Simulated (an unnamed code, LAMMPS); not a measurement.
# Static equation of state of amorphous polythiophene (as short chains C30S7H20), from a frame at 400 K, (114 atoms)

Density of this cell: 1.41 g/cm³. The cell holds 114 atoms: 60 C, 14 S and 40 H. Its edges and angles: a = 11.158 Å, b = 11.038 Å, c = 11.715 Å, α = 90.8°, β = 89.2°, γ = 100.2°. The starting structure: 2 polythiophene chains of 7 units with methyl end groups placed at random, at 1.28 g/cm³; overlaps pushed apart, then 20 ps at 800 K with MMFF94 bonds, angles, torsions, charges and radii (Halgren, J. Comput. Chem. 17, 490 (1996)) in harmonic and 12-6 forms. Snapshot after 30 ps at 400 K and fixed volume.

Calculated with the unnamed code: Kohn-Sham DFT, PBE+D3(BJ), PAW (set soft_2), plane waves; cutoff 420 eV, Γ point, fixed occupations. Cell and atoms were relaxed first, to V0 = 12.455 Å³ an atom at a residual P0 = -0.020 GPa. The cell was then scaled evenly, and the atoms were relaxed at each volume.

| volume (Å³/atom) | pressure (GPa) |
| --- | --- |
| 11.209 | ? |
| 11.708 | 0.6496 |
| 12.081 | 0.3057 |
| 12.828 | -0.1840 |
| 13.202 | -0.3430 |

**Question.** Fit the third-order Birch–Murnaghan equation to the rows given and extrapolate to the withheld row.

**Working.**

Take the Eulerian strain f = ½[(V0/V)^(2/3) − 1] and the normalised pressure F = (P − P0) / [3f(1 + 2f)^(5/2)]. The third-order Birch–Murnaghan equation is then the line F = B0 + (3/2)B0(B′ − 4) f, so u = f and v = F.

```
      u = f  v = F (GPa)
  0.0210563      9.56215
  0.0102566      10.0613
-0.00975644      5.88458
 -0.0190502      6.22783
```

With n = 4: mean u = 6.2654e-4, mean v = 7.93396, Σ(u − ū)² = 0.0010051, Σ(u − ū)(v − v̄) = 0.10860. Slope b = 0.10860 / 0.0010051 = 108.05; intercept a = v̄ − b ū = 7.8663.

So B0 = a = 7.87 GPa and B′ = 4 + 2b/(3a) = 13.2. At the withheld volume f = 0.03638, F = a + b f = 11.80 GPa, and P = P0 + 3f(1 + 2f)^(5/2) F.

Prediction at 11.209: 1.515 GPa. The run gave 1.353 GPa, so the fit is high by 0.16 GPa (12 % of the value).

The series isn't one smooth equation of state: even a line fitted to all rows, the withheld one included, misses F by up to 16.8 %. B0 and B′ are then only the numbers of this fit, not moduli of the material. Among the rows given, the largest miss of the fit is at 11.708, by 0.041 GPa (2.4 % of the range of the table).

Limits: Static cells at zero temperature; the cell shape is held. The program notes that the SCF threshold of these relaxations is loose for the stress. The network of contacts between molecules at the start is that of the classical potential that made the cell, and needn't be the one that DFT or experiment would give. Only the Γ point is sampled, in a cell whose shortest periodic width is 11 Å.

Measured cost of this study's runs, whether or not they are used above (unnamed code, PBE+D3(BJ), H20C30S7, 114 atoms, k-mesh 1×1×1, cutoff 420 eV), all on 4 threads of Intel Xeon Platinum 8223CL at 3.00GHz (Skylake/Cascade Lake), shared host:

| run | runs | wall time |
| --- | --- | --- |
| SCF and DOS | 1 | 15 s |
| relaxation of atoms | 5 | 52 to 73 s each |

[Logs are printed without paths, hosts, clocks, repeated set-up lines and the standing remarks that a program may print on its own settings, such as how far it seeks lower states.]

[Hosts, paths, dates, database ids (printed as entryN), source tags and the programs' standing remarks are cut or masked in the printed files.]

[The MMFF94 radii named for the starting cell were scaled by 0.96; in molecules described by MMFF94, hydrogen bound to N, O or S took a small fixed 12-6 site in their place.]
